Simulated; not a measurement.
## The complex V_Al-H4 in AlP (F-43m) at charge 0

Wanted: the geometry of V_Al-H4 at charge 0 in AlP (F-43m), and the states that it brings. We take a cell of 64 host atoms with 1 Al taken out and 4 H put in.

Method: plane-wave PAW DFT, PBE; relaxation and single points of a defect supercell.

Report form: the programs' logs are mostly left out.

**1. Starting point**

The cell holds 67 atoms: 31 Al, 32 P and 4 H. Its edges and angles: a = 11.014 Å, b = 11.014 Å, c = 11.014 Å, α = 90.0°, β = 90.0°, γ = 90.0°. It derives from AlP (space group F-43m). Nearest the centre at fractional (0.500, 0.500, 0.500): H64 at 0.94 Å, H67 at 0.94 Å, H66 at 0.94 Å, H65 at 0.94 Å, P53 at 2.38 Å, P8 at 2.38 Å, P46 at 2.38 Å, P31 at 2.38 Å.

Known beforehand: the electronic dielectric constant, 8.12, and the static one, 10.38, from a response run on this crystal (DFPT, PBE) at that run's own cell.

The cell's shortest repeat is 11.0 Å.

The run is spin-polarised, with the moment locked to 1 μB.

**2. Relaxing the atoms, PBE**

Random displacements of about 0.05 Å break the site symmetry at the start, so that the relaxation can reach a distorted minimum if there is one. Forces are taken at the zone centre alone. The electron count is odd, so at least one spin is unpaired; this run locks the moment at 1 μB.

The input, q0_M1.relax_smeared/input.yaml:

```yaml
crystal:
  lattice:
    - [11.01445076, 0.0, 0.0]
    - [0.0, 0.0, -11.01445076]
    - [0.0, 11.01445076, 0.0]
  atoms:
    - { symbol: Al, position: [0.0, 0.0, 0.0] }
    - { symbol: Al, position: [0.0, 0.25, 0.25] }
    - { symbol: Al, position: [0.25, 0.0, 0.25] }
    - { symbol: Al, position: [0.25, 0.25, 0.0] }
    - { symbol: P, position: [0.125, 0.125, 0.375] }
    - { symbol: P, position: [0.125, 0.375, 0.125] }
    - { symbol: P, position: [0.375, 0.125, 0.125] }
    - { symbol: P, position: [0.375, 0.375, 0.375] }
    - { symbol: Al, position: [0.0, 0.0, 0.5] }
    - { symbol: Al, position: [0.0, 0.25, 0.75] }
    - { symbol: Al, position: [0.25, 0.0, 0.75] }
    - { symbol: Al, position: [0.25, 0.25, 0.5] }
    - { symbol: P, position: [0.125, 0.125, 0.875] }
    - { symbol: P, position: [0.125, 0.375, 0.625] }
    - { symbol: P, position: [0.375, 0.125, 0.625] }
    - { symbol: P, position: [0.375, 0.375, 0.875] }
    - { symbol: Al, position: [0.0, 0.5, 0.0] }
    - { symbol: Al, position: [0.0, 0.75, 0.25] }
    - { symbol: Al, position: [0.25, 0.5, 0.25] }
    - { symbol: Al, position: [0.25, 0.75, 0.0] }
    - { symbol: P, position: [0.125, 0.625, 0.375] }
    - { symbol: P, position: [0.125, 0.875, 0.125] }
    - { symbol: P, position: [0.375, 0.625, 0.125] }
    - { symbol: P, position: [0.375, 0.875, 0.375] }
    - { symbol: Al, position: [0.0, 0.5, 0.5] }
    - { symbol: Al, position: [0.0, 0.75, 0.75] }
    - { symbol: Al, position: [0.25, 0.5, 0.75] }
    - { symbol: Al, position: [0.25, 0.75, 0.5] }
    - { symbol: P, position: [0.125, 0.625, 0.875] }
    - { symbol: P, position: [0.125, 0.875, 0.625] }
    - { symbol: P, position: [0.375, 0.625, 0.625] }
    - { symbol: P, position: [0.375, 0.875, 0.875] }
    - { symbol: Al, position: [0.5, 0.0, 0.0] }
    - { symbol: Al, position: [0.5, 0.25, 0.25] }
    - { symbol: Al, position: [0.75, 0.0, 0.25] }
    - { symbol: Al, position: [0.75, 0.25, 0.0] }
    - { symbol: P, position: [0.625, 0.125, 0.375] }
    - { symbol: P, position: [0.625, 0.375, 0.125] }
    - { symbol: P, position: [0.875, 0.125, 0.125] }
    - { symbol: P, position: [0.875, 0.375, 0.375] }
    - { symbol: Al, position: [0.5, 0.0, 0.5] }
    - { symbol: Al, position: [0.5, 0.25, 0.75] }
    - { symbol: Al, position: [0.75, 0.0, 0.75] }
    - { symbol: Al, position: [0.75, 0.25, 0.5] }
    - { symbol: P, position: [0.625, 0.125, 0.875] }
    - { symbol: P, position: [0.625, 0.375, 0.625] }
    - { symbol: P, position: [0.875, 0.125, 0.625] }
    - { symbol: P, position: [0.875, 0.375, 0.875] }
    - { symbol: Al, position: [0.5, 0.5, 0.0] }
    - { symbol: Al, position: [0.5, 0.75, 0.25] }
    - { symbol: Al, position: [0.75, 0.5, 0.25] }
    - { symbol: Al, position: [0.75, 0.75, 0.0] }
    - { symbol: P, position: [0.625, 0.625, 0.375] }
    - { symbol: P, position: [0.625, 0.875, 0.125] }
    - { symbol: P, position: [0.875, 0.625, 0.125] }
    - { symbol: P, position: [0.875, 0.875, 0.375] }
    - { symbol: Al, position: [0.5, 0.75, 0.75] }
    - { symbol: Al, position: [0.75, 0.5, 0.75] }
    - { symbol: Al, position: [0.75, 0.75, 0.5] }
    - { symbol: P, position: [0.625, 0.625, 0.875] }
    - { symbol: P, position: [0.625, 0.875, 0.625] }
    - { symbol: P, position: [0.875, 0.625, 0.625] }
    - { symbol: P, position: [0.875, 0.875, 0.875] }
    - { symbol: H, position: [0.450467, 0.450467, 0.450467] }
    - { symbol: H, position: [0.450467, 0.549533, 0.549533] }
    - { symbol: H, position: [0.549533, 0.450467, 0.549533] }
    - { symbol: H, position: [0.549533, 0.549533, 0.450467] }
  host:
    repeats: [2, 2, 2]
    atoms:
      - { symbol: Al, position: [0.0, 0.0, 0.0] }
      - { symbol: Al, position: [0.0, 0.5, 0.5] }
      # ... 6 more atoms of the perfect host
basis:
  ecutwfc: 420
  xc_grid: 2
hamiltonian:
  xc: pbe
kpoints:
  mp_grid: { grid: [1, 1, 1] }
magnetization:
  spin_polarized: true
  initial_magnetization: 1
  spin_locking: { lock_magnetization: hard }
scf:
  occupations: { method: fermi_dirac, width: 0.01 }
  max_iter: 100
output:
  forces: true
  charged_corrections:
    epsilon: 8.12
    static_epsilon: 10.38
    defect_position: [0.5, 0.5, 0.5]
relax:
  f_tol: 0.01
  max_steps: 80
  random_displacement: { amplitude: 0.05, seed: 6404 }
checkpoint:
  write: "../q0_M1.relax_smeared.run"
  compress: false
  write_wavefunctions: true
  write_every: 100000
```

Run with:

```bash
$ dft run input.yaml --threads 4 --pin off --max-ram 7536MiB --backend cpu --events-out ev --progress --plain --runs-dir out
```

Wall time 60 s (4 threads of Arm Neoverse V2, shared host); peak memory 1.7 GiB; 3.9 min of CPU time.

The steps of the relaxation:

| step | energy less that of the first step (eV) | largest force component (eV/Å) |
| --- | --- | --- |
| 1 | 0.0000 | 1.2782 |
| 2 | -1.5272 | 0.6118 |
| 3 | -1.8457 | 0.1149 |
| 4 | -1.8357 | 0.1824 |
| 5 | -1.8624 | 0.0143 |
| 6 | -1.8627 | 0.0058 |

Relaxation step 4 was tried and not accepted.

The atoms that moved most (Å, from the sites as typed, ahead of the random displacement, the mean shift of all atoms taken out):

| atom | dx | dy | dz | length |
| --- | --- | --- | --- | --- |
| H67 | 0.176 | -0.171 | -0.177 | 0.302 |
| P53 | 0.161 | -0.161 | -0.161 | 0.279 |
| H66 | 0.152 | 0.161 | 0.163 | 0.275 |
| H65 | -0.160 | 0.163 | -0.151 | 0.274 |
| H64 | -0.158 | -0.154 | 0.161 | 0.273 |
| P46 | 0.139 | 0.147 | 0.148 | 0.251 |
| P31 | -0.148 | 0.146 | -0.138 | 0.250 |
| P8 | -0.146 | -0.138 | 0.146 | 0.248 |

The largest force component ends at 0.0058 eV/Å, within the tolerance of 0.01 eV/Å. The energy fell by 1.86 eV, counted from the randomly displaced start.

The atoms nearest to the centre after the run:

| atom | distance (Å) |
| --- | --- |
| H65 | 1.214 |
| H64 | 1.219 |
| H66 | 1.221 |
| H67 | 1.250 |
| P31 | 2.629 |
| P8 | 2.634 |
| P46 | 2.637 |
| P53 | 2.666 |

Neighbours of the added atoms: H64: P8 1.42, H66 1.98, H65 1.99 Å; H65: P31 1.42, H66 1.99, H64 1.99 Å; H66: P46 1.42, H64 1.98, H65 1.99 Å; H67: P53 1.42, H65 2.02, H64 2.02 Å.

**3. Levels and charges at this geometry**

Defect states can disperse in a cell of this size, so the energy is taken again at a 2×2×2 shifted mesh, on the relaxed structure. This run also reports how far each state near the gap is spread, and the spin density at the nuclei.

The sampling is now a 2×2×2 shifted mesh.

The input, q0_M1.point/input.yaml:

```yaml
crystal:
  checkpoint: "../q0_M1.relax_smeared.run"
  host: checkpoint
basis:
  ecutwfc: 420
  xc_grid: 2
hamiltonian:
  xc: pbe
kpoints:
  mp_grid: { grid: [2, 2, 2], shift: [0.5, 0.5, 0.5] }
magnetization:
  spin_polarized: true
  initial_magnetization: 1
  spin_locking: { lock_magnetization: hard }
scf:
  occupations: { method: fermi_dirac, width: 0.01 }
  max_iter: 100
output:
  forces: true
  eigenvalues: true
  charged_corrections:
    epsilon: 8.12
    static_epsilon: 10.38
    defect_position: [0.5, 0.5, 0.5]
  eigenstates: { localisation: true }
  populations: true
  efg: {}
  band_densities: [{ bands: [v1, v1] }, { bands: [c1, c1] }]
  write_density: true
  write_potential: true
  volumetric_format: npy
  elf: true
checkpoint:
  read: "../q0_M1.relax_smeared.run"
  write: "../q0_M1.point.run"
  compress: false
  write_wavefunctions: false
  write_every: 100000
```

Run time: 2.5 min. Hardware: 4 threads; peak memory 5.1 GiB; 9.7 min of CPU time.

Under PBE at a 2×2×2 shifted mesh the largest force component on this structure is 0.09 eV/Å.

From eigenstates.tsv, first k-point; energies on the run's zero. The participation number counts the atoms that a state is spread over, of 67; bands count from 0.

| spin | band | energy (eV) | occupation | participation | largest share on | share |
| --- | --- | --- | --- | --- | --- | --- |
| down | 122 | 3.994 | 1.00 | 48.9 | P24 | 0.04 |
| down | 123 | 4.220 | 1.00 | 41.1 | P39 | 0.06 |
| down | 124 | 4.221 | 1.00 | 39.1 | P13 | 0.07 |
| down | 125 | 4.253 | 1.00 | 42.8 | P45 | 0.04 |
| down | 126 | 4.511 | 1.00 | 48.7 | P7 | 0.03 |
| down | 127 | 4.513 | 1.00 | 48.4 | P5 | 0.04 |
| down | 128 | 6.815 | 0.00 | 63.3 | Al9 | 0.02 |
| down | 129 | 6.854 | 0.00 | 60.7 | Al4 | 0.03 |
| down | 130 | 6.862 | 0.00 | 60.9 | Al2 | 0.02 |
| down | 131 | 7.404 | 0.00 | 55.2 | P8 | 0.05 |
| down | 132 | 7.505 | 0.00 | 58.5 | Al59 | 0.03 |
| up | 123 | 4.214 | 1.00 | 41.1 | P39 | 0.06 |
| up | 124 | 4.215 | 1.00 | 39.0 | P13 | 0.08 |
| up | 125 | 4.247 | 1.00 | 42.9 | P45 | 0.04 |
| up | 126 | 4.505 | 1.00 | 48.8 | P7 | 0.03 |
| up | 127 | 4.508 | 1.00 | 48.4 | P5 | 0.04 |
| up | 128 | 6.718 | 0.99 | 61.0 | Al4 | 0.03 |
| up | 129 | 6.802 | 0.01 | 62.8 | Al17 | 0.02 |
| up | 130 | 6.841 | 0.00 | 60.8 | Al2 | 0.02 |
| up | 131 | 7.362 | 0.00 | 57.3 | P8 | 0.05 |
| up | 132 | 7.456 | 0.00 | 58.3 | Al49 | 0.03 |
| up | 133 | 7.463 | 0.00 | 57.8 | Al59 | 0.03 |

Under PBE at the first k-point of a 2×2×2 shifted mesh, the highest filled state is spin up, spread over 61 of 67 atoms, and the lowest empty one, 0.08 eV above it, is spin up, spread over 63 of 67 atoms.

Löwdin populations of the atoms near the centre, and their excess over far atoms of the same element, which can also hold differences between inequivalent host sites (the log counts sites from 0):

```csv
atom,distance from the centre (Å),electrons,excess
H65,1.21,0.994,-
H64,1.22,0.994,-
H66,1.22,0.994,-
H67,1.25,0.996,-
P31,2.63,5.128,-0.210
P8,2.63,5.128,-0.210
P46,2.64,5.128,-0.210
P53,2.67,5.145,-0.193
```

The atoms' spheres hold 0.16 of the 1 μB, none over 0.01 μB.

Contact couplings A = (2/3) μ0 ge μB gN μN ρs / (2S h), for each element's most abundant magnetic isotope:

```
atom  isotope  distance from the centre (Å)  contact spin density (e/Å³)  A (MHz)
 P13      31P                          7.15                        0.372     99.8
 P37      31P                          4.58                        0.356     95.6
 P21      31P                          4.57                        0.356     95.5
 P60      31P                          4.57                        0.356     95.5
  P5      31P                          6.02                        0.331     88.9
 P29      31P                          6.02                        0.331     88.9
 P45      31P                          6.02                        0.331     88.8
 P53      31P                          2.67                        0.256     68.6
 P56      31P                          6.04                       0.0661     17.7
 P55      31P                          6.03                       0.0661     17.7
```

Valence density in the ac plane at fractional y = 0.500, through the centre, with atoms of Al within 0.45 Å of it. It is the smooth field of the valence electrons, not physical close to the nuclei.

Ten even steps from '0' (0.02 e/Å³) to '9' (0.22 e/Å³), each cell a mean:
```
3587421000247853378531000135873
7898632112358987799743111246897
6678765444677766677775444577876
2346898778876432235788878997542
0124797557964210113589645986321
0013674225753100002467322675210
0013685336852100001367534785210
1235798778753100012468778986421
3457776555544321123445556787654
7888653222235543355432222467887
5797521000124653455310001246886
2376410000012332233200000125752
3587420000013442343210000135873
7898532111134653355421111246897
6678764333344432234433333567776
2346788766653210012456667887542
0124798668753100001368756885311
0013674225752100001367423674210
0013685236863100012477423685210
1235799669975321124689767997421
3457887667887643456777667888654
7888753223578987788764323467887
5797531111357975688642101246896
2376410000146742257521000125762
```
Columns run along a (11.0 Å), rows up along c (11.0 Å). Atoms in or near the plane, at fractional coordinates: Al at (0.00, 0.00), Al at (0.25, 0.24), Al at (0.00, 0.50), Al at (0.25, 0.75), Al at (0.50, 0.00), Al at (0.76, 0.24), Al at (0.76, 0.75).

ELF of down spins in the ac plane at fractional y = 0.500, through the centre, with atoms of Al within 0.45 Å of it. It is the smooth field of the valence electrons, not physical close to the nuclei.

Ten even steps from '_' (0.01) to '@' (0.73), each cell a mean:
```
....++**--..________..--**++....__--**++::..________::==**--__
--**@@%%**==::..__::==**%%@@##--==%%@@%%++--..__..::++##@@%%==
==**%%%%%%##++----++##%%%%%%**==++##%%%%##**==--==**##%%%%##++
..--++##@@@@%%++++##@@%%##++--..::==**%%@@@@**==**@@@@%%**==::
____::++##@@++....++%%##==::..____..--++%%%%--..::##%%**--..__
____..::====__......====::__________..--++--__....::++--..____
____..--++**::____--**++::__________..--**++..__..==**==::____
__..--++%%@@##====##%%**--..________::==##%%**--++@@@@##==::..
::==**##%%%%**====****++====::____--====++**++==++%%%%%%##++--
==##@@@@##++--....::--==##@@++..::##%%++--::....::==**%%@@%%**
..==%%%%++--..______..--**%%++..::**##==..________::==**%%##::
::__--++--..____________......____....______________::==++::..
__..++**--..__________..::--::__..----::__________..::++**--__
--##@@%%**==::____....--##@@**..::##@@**::..____..::++##@@%%==
==**%%%%%%##++--::--====**##==__..++##++==--::::--++##%%%%##++
..--++##%%@@##++++####++--::..____..--==**##**==**%%@@%%**==::
____::==##%%**::::**%%**--..________..==##%%==::--##%%**--..__
______::====........++==::__________..--++==__....::++--..____
____..--++**......::**++--..________::==**++....__--**==::____
__..--**%%@@##----##@@%%**--..__..::==**%%@@++::==@@@@##++::..
::==**##%%@@##++==##%%%%%%**==::--++##%%%%%%**==**%%@@%%##++--
==##@@%%##**--::::--++##@@@@##==++%%@@%%**==::..::++**%%@@%%++
..==%%##++::..____..::++%%%%++..::**%%**==..______..==**%%##::
::__--++--..________..--====__::..::++==..__________..==++::..
```
Columns run along a (11.0 Å), rows up along c (11.0 Å). Atoms in or near the plane, at fractional coordinates: Al at (0.00, 0.00), Al at (0.25, 0.24), Al at (0.00, 0.50), Al at (0.25, 0.75), Al at (0.50, 0.00), Al at (0.76, 0.24), Al at (0.76, 0.75).

(Continued in part 2 of 2.)

[Logs are printed without paths, hosts, clocks, repeated set-up lines and the standing remarks that a program may print on its own settings, such as how far it seeks lower states.]

[Hosts, paths, dates, database ids (printed as entryN), source tags and the programs' standing remarks are cut or masked in the printed files.]

[A defect's name tells the site on which it was built; relaxed atoms can leave that site.]

[For some hosts the program warned that the k-mesh of the response run may be too coarse for force constants and the static dielectric constant; such warnings are not shown here.]
